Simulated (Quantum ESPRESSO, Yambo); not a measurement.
# Quasiparticle gap of TlBr (Pm-3m) in Yambo, part 2 of 3

Wanted: ground state, empty states, screening and self-energy for TlBr (Pm-3m).

Quantum ESPRESSO 7.5 and Yambo 5.3.0; PBE and many-body steps on it, plane waves. Known limits of the many-body steps: not at the basis limit; no spin-orbit coupling; coarse k mesh.

So far. Step 2 (Ground state): The gap is direct, at (0.000, 0.000, -0.500). Step 3 (Bands along the symmetry lines): The gap is 1.864 eV, as in the run before at this level.

## Step 4: Empty states on the mesh, 4×4×4 mesh, 162 bands

Level of this step: DFT, PBE, plane waves, norm-conserving pseudopotentials (Quantum ESPRESSO).

The sums over transitions need many empty states on a uniform mesh; this step solves for them.

File pw.in:

```
&control
  calculation = 'nscf'
  prefix = 'x'
  outdir = 'o'
  pseudo_dir = 'pseudo'
/
&system
  ibrav = 0
  nat = 2
  ntyp = 2
  ecutwfc = 76.0
  nbnd = 162
  force_symmorphic = .true.
/
&electrons
  conv_thr = 1e-9
  electron_maxstep = 80
  diago_full_acc = .true.
  diago_thr_init = 5e-6
/
ATOMIC_SPECIES
  Tl 204.38 Tl.upf
  Br 79.904 Br.upf
CELL_PARAMETERS angstrom
  3.9800000000 0.0000000000 0.0000000000
  0.0000000000 3.9800000000 0.0000000000
  0.0000000000 0.0000000000 3.9800000000
ATOMIC_POSITIONS crystal
  Tl 0.0000000000 0.0000000000 0.0000000000
  Br 0.5000000000 0.5000000000 0.5000000000
K_POINTS automatic
  4 4 4 0 0 0
```

Started as:

```
> OMP_NUM_THREADS=1 mpirun -n 8 pw.x -nk 4 -in pw.in > pw.out
```

The log of the run:

```text
[banner, memory and clock lines left out]
Program PWSCF v.7.5 starts

     Atomic positions and unit cell read from directory:
     o/x.save/

     Message from routine setup:
     using ibrav=0 with symmetry is DISCOURAGED, use correct ibrav instead

     bravais-lattice index     =            0
     lattice parameter (alat)  =       7.5211  a.u.
     unit-cell volume          =     425.4473 (a.u.)^3
     number of atoms/cell      =            2
     number of atomic types    =            2
     number of electrons       =        38.00
     number of Kohn-Sham states=          162
     kinetic-energy cutoff     =      76.0000  Ry
     charge density cutoff     =     304.0000  Ry
     Exchange-correlation= PBE
                           (   1   4   3   4   0   0   0)

     celldm(1)=   7.521110  celldm(2)=   0.000000  celldm(3)=   0.000000
     celldm(4)=   0.000000  celldm(5)=   0.000000  celldm(6)=   0.000000

     crystal axes: (cart. coord. in units of alat)
               a(1) = (   1.000000   0.000000   0.000000 )
               a(2) = (   0.000000   1.000000   0.000000 )
               a(3) = (   0.000000   0.000000   1.000000 )

     reciprocal axes: (cart. coord. in units 2 pi/alat)
               b(1) = (  1.000000  0.000000  0.000000 )
               b(2) = (  0.000000  1.000000  0.000000 )
               b(3) = (  0.000000  0.000000  1.000000 )
     Pseudo is Norm-conserving + core correction, Zval = 21.0
     Generated using ONCVPSP code by D. R. Hamann
     Using radial grid of 2026 points,  7 beta functions with:
     Pseudo is Norm-conserving + core correction, Zval = 17.0
     Generated using ONCVPSP code by D. R. Hamann
     Using radial grid of 1098 points,  6 beta functions with:
     Tl               21.00   204.38000     Tl( 1.00)
     Br               17.00    79.90400     Br( 1.00)

     48 Sym. Ops., with inversion, found

   Cartesian axes

     site n.     atom                  positions (alat units)
         1        Tl     tau(   1) = (   0.0000000   0.0000000   0.0000000  )
         2        Br     tau(   2) = (   0.5000000   0.5000000   0.5000000  )

     number of k points=    10
                       cart. coord. in units 2pi/alat
        k(    1) = (   0.0000000   0.0000000   0.0000000), wk =   0.0312500
        k(    2) = (   0.0000000   0.0000000   0.2500000), wk =   0.1875000
        k(    3) = (   0.0000000   0.0000000  -0.5000000), wk =   0.0937500
[...]
k(    9) = (   0.2500000  -0.5000000  -0.5000000), wk =   0.1875000
        k(   10) = (  -0.5000000  -0.5000000  -0.5000000), wk =   0.0312500

     Dense  grid:    38089 G-vectors     FFT dimensions: (  45,  45,  45)

     The potential is recalculated from file :
     o/x.save/charge-density

     Starting wfcs are   22 randomized atomic wfcs +  140 random wfcs

     Band Structure Calculation

     End of band structure calculation

          k = 0.0000 0.0000 0.0000 (  4729 PWs)   bands (ev):

  -117.9295 -63.0349 -63.0349 -63.0349 -51.9404 -51.9404 -51.9404 -51.9401
   -51.9401  -6.2062  -2.5775  -2.5775  -2.4015  -2.4015  -2.4015   2.8811
     6.2297   6.2297   6.2297  14.5495  14.5495  14.7602  14.7602  14.7602
[...]
[... 9 further rows ...]
[...]
98.8887  99.0413

          k = 0.0000 0.0000 0.2500 (  4757 PWs)   bands (ev):

[...]
[... 9 further rows ...]
[...]
100.6591 100.6591

          k = 0.0000 0.0000-0.5000 (  4748 PWs)   bands (ev):

[...]
55.0355  55.1571  55.4642  56.1786  57.0943  57.7847  57.7847  59.0176
     [... 9 further rows ...]
    96.7059  97.5828  98.2717  98.3390  99.8343 100.0236 100.0237 100.1866
   100.1866 100.8100

          k = 0.0000 0.2500 0.2500 (  4741 PWs)   bands (ev):

     [... further k-points ...]

     highest occupied, lowest unoccupied level (ev):     7.5293    9.3938

     XML data file, pseudopotentials, collected wavefunctions
```

Wall time 13 s (8 MPI ranks of Arm Neoverse V1, shared host); peak memory 0.64 GiB; 1.8 min of CPU time.

This step gave:

| Item | Value |
| --- | --- |
| gap | 1.864 eV |
| k of the valence top | 0, 0, -0.5 |
| k of the conduction bottom | 0, 0, -0.5 |
| least direct gap | 1.864 eV |
| k points computed | 10 |
| lowest point of the top converged band, above the valence top | 91.5119 eV |

On this mesh the gap is 1.864 eV.

## Step 5: Conversion and set-up

This step: Yambo 5.3.0; conversion and set-up on PBE, plane waves, norm-conserving pseudopotentials.

The states are converted to the many-body program's format and the q mesh is built.

Started as:

```
> (cd o/x.save; p2y > p2y.log; mv SAVE ../..); yambo > setup.log
```

The log of the run:

```text
 Yambo, version 5.3.0

 [02] CORE Variables Setup
 =========================

  [02.01] Unit cells
  ==================

  Cell kind             :  CUB
  Atoms in the cell     :  Tl  Br
  number of Tl atoms    :  1
  number of Br atoms    :  1

  List of atomic masses
  Mass of Tl    :  204.3800
  Mass of Br    :  79.90400

  List of atomic coordinates    : [cc]
  Tl1       :  0.000000  0.000000  0.000000  order 1
  Br1       :  3.760555  3.760555  3.760555  order 2

  Alat factors          :  7.521110  7.521110  7.521110 [a.u.]
  Direct lattice volume :  425.4473 [a.u.]
  Direct lattice vectors:  A[ 1 ]  A[ 2 ]  A[ 3 ]
   A[ 1 ]:  1.000000  0.000000  0.000000  [iru]
   7.521110  0.000000  0.000000  [cc]
   A[ 2 ]:  0.000000  1.000000  0.000000  [iru]
   0.000000  7.521110  0.000000  [cc]
   A[ 3 ]:  0.000000  0.000000  1.000000  [iru]
   0.000000  0.000000  7.521110  [cc]

  Recip. lattice volume :  0.583034 [a.u.]
  Recip. lattice vectors:  B[ 1 ]  B[ 2 ]  B[ 3 ]
   B[ 1 ]:  1.000000  0.000000  0.000000  [iku]
   0.835407  0.000000  0.000000  [cc]
   B[ 2 ]:  0.000000  1.000000  0.000000  [iku]
   0.000000  0.835407  0.000000  [cc]
   B[ 3 ]:  0.000000  0.000000  1.000000  [iku]
   0.000000  0.000000  0.835407  [cc]

  [02.02] Symmetries
  ==================

  Inversion symmetry    : yes
  Spatial inversion     : yes
  Inversion index       :  25
  K-space Time-reversal : no
  Magnetic symmetries   : no
  Group table correct   : yes
  Symmetries units      :  [cc]

   [S  1]:  1.000000  0.000000  0.000000  0.000000  1.000000  0.000000  0.000000  0.000000  1.000000
   [S  2]: -1.000000  0.000000  0.000000  0.000000 -1.000000  0.000000  0.000000  0.000000  1.000000
   [S  3]: -1.000000  0.000000  0.000000  0.000000  1.000000  0.000000  0.000000  0.000000 -1.000000
[...]
[... 36 further rows ...]
   [S 47]:  0.000000  1.000000  0.000000  0.000000  0.000000 -1.000000  1.000000  0.000000  0.000000
   [S 48]:  0.000000 -1.000000  0.000000  0.000000  0.000000  1.000000  1.000000  0.000000  0.000000

  [02.03] Reciprocal space
  ========================

  nG shells         :   366
  nG charge         :   38089
  nG WFs            :   6015
  nC WFs            :   4782
  G-vecs. in first 36 shells:  [ Number ]
     1    7   19   27   33   57   81   93  123
    147   171   179   203   251   257   305   341   365
    389   437   461   485   515   587   619   691   739
[...]
...
  Shell energy in first 36 shells:  [ mHa ]
[...]
6979.04      7327.99      7676.95      8374.85      8723.80      9072.76      9421.71      10119.6      10468.6
    11166.5      11515.4      11864.4      12213.3      12562.3      12911.2      13260.2      13958.1      14307.0
  ...

  [02.04] K-grid lattice
  ======================

  Compatible Grid is   : 3D
  Base K vectors       :  K_min[ 1 ]  K_min[ 2 ]  K_min[ 3 ]
[...]
BZ  K-points                                      :   64

  K/Q-points units:
  rlu = crystal or reduced units; cc = cartesian coordinates; iku = interal k-units

  K [ 1]         [rlu]:  0.000000  0.000000  0.000000
         WF components:   4729
  K [ 2]         [rlu]:  0.000000  0.000000  0.250000
         WF components:   4757
  K [ 3]         [rlu]:  0.000000  0.000000 -0.500000
         WF components:   4748
[...]
K [ 8]         [rlu]:  0.250000  0.250000 -0.500000
[...]
K [ 9]         [rlu]:  0.250000 -0.500000 -0.500000
         WF components:   4736
  K [10]         [rlu]: -0.500000 -0.500000 -0.500000
         WF components:   4776

  [02.05] Energies & Occupations
  ==============================

  [X] === General ===
  [X] Electronic Temperature                        :  0.000000  0.000000 [eV K]
  [X] Bosonic    Temperature                        :  0.000000  0.000000 [eV K]
  [X] Finite Temperature mode                       : no
  [X] El. density                                   :  0.60275E+24 [cm-3]
  [X] Fermi Level                                   :  7.529347 [eV]

  [X] === Gaps and Widths ===
  [X] Conduction Band Min                           :  1.864470 [eV]
  [X] Valence Band Max                              :  0.000000 [eV]
  [X] Filled Bands                                  :  19
  [X] Empty Bands                                   :   20  162
  [X] Direct Gap                                    :  1.864470 [eV]
  [X] Direct Gap localized at k                     :  3
  [X] Indirect Gap                                  :  1.864470 [eV]
  [X] Indirect Gap between kpts                     :  3  3
  [X] Last valence band width                       :  1.916832 [eV]
  [X] 1st conduction band width                     :  5.155642 [eV]

  E @ K [ 1]:  [eV]
  -125.4588  -70.5642  -70.5642  -70.5642  -59.4697  -59.4697  -59.4697  -59.4694
  -59.46942 -13.73551 -10.10680 -10.10680  -9.93090  -9.93090  -9.93090  -4.64828
  -1.299693 -1.299693 -1.299693  7.020112  7.020112  7.230828  7.230828  7.230828
[...]
occ @ K [ 1]
[...]
E @ K [ 2]:  [eV]
[...]
occ @ K [ 2]
[...]
E @ K [ 3]:  [eV]
[...]
occ @ K [ 3]
[...]
E @ K [ 8]:  [eV]
[...]
occ @ K [ 8]
[...]
E @ K [ 9]:  [eV]
[...]
occ @ K [ 9]
[...]
E @ K [10]:  [eV]
[...]
occ @ K [10]
[...]
0.000000  0.000000  0.000000  0.000000  0.000000  0.000000  0.000000  0.000000
   0.000000  0.000000  0.000000  0.000000  0.000000  0.000000  0.000000  0.000000

 [03] Transferred momenta grid and indexing
 ==========================================

 IBZ Q-points                                      :  10
 BZ  Q-points                                      :   64

 K/Q-points units:
 rlu = crystal or reduced units; cc = cartesian coordinates; iku = interal k-units

 Q [ 1]         [rlu]:  0.000000  0.000000  0.000000
 Q [ 2]         [rlu]:  0.000000  0.000000  0.250000
 Q [ 3]         [rlu]:  0.000000  0.000000 -0.500000
[...]
Q [ 8]         [rlu]:  0.250000  0.250000 -0.500000
 Q [ 9]         [rlu]:  0.250000 -0.500000 -0.500000
 Q [10]         [rlu]: -0.500000 -0.500000 -0.500000

  [03.01] X indexes
  =================

   [03.01.01] Sigma indexes
   ========================

 [06] Game Over & Game summary
```

(Part 2 of 3 ends here.)

[Paths, hosts, dates, memory and timing lines, banners, echoed tables and standing remarks are left out of the program output.]

[Logs are printed without paths, hosts, clocks, repeated set-up lines and the standing remarks that a program may print on its own settings, such as how far it seeks lower states.]

[Runs of the session that timed out or met a known fault of the program may be left out.]

[Hosts, paths, dates, database ids (printed as entryN), source tags and the programs' standing remarks are cut or masked in the printed files.]
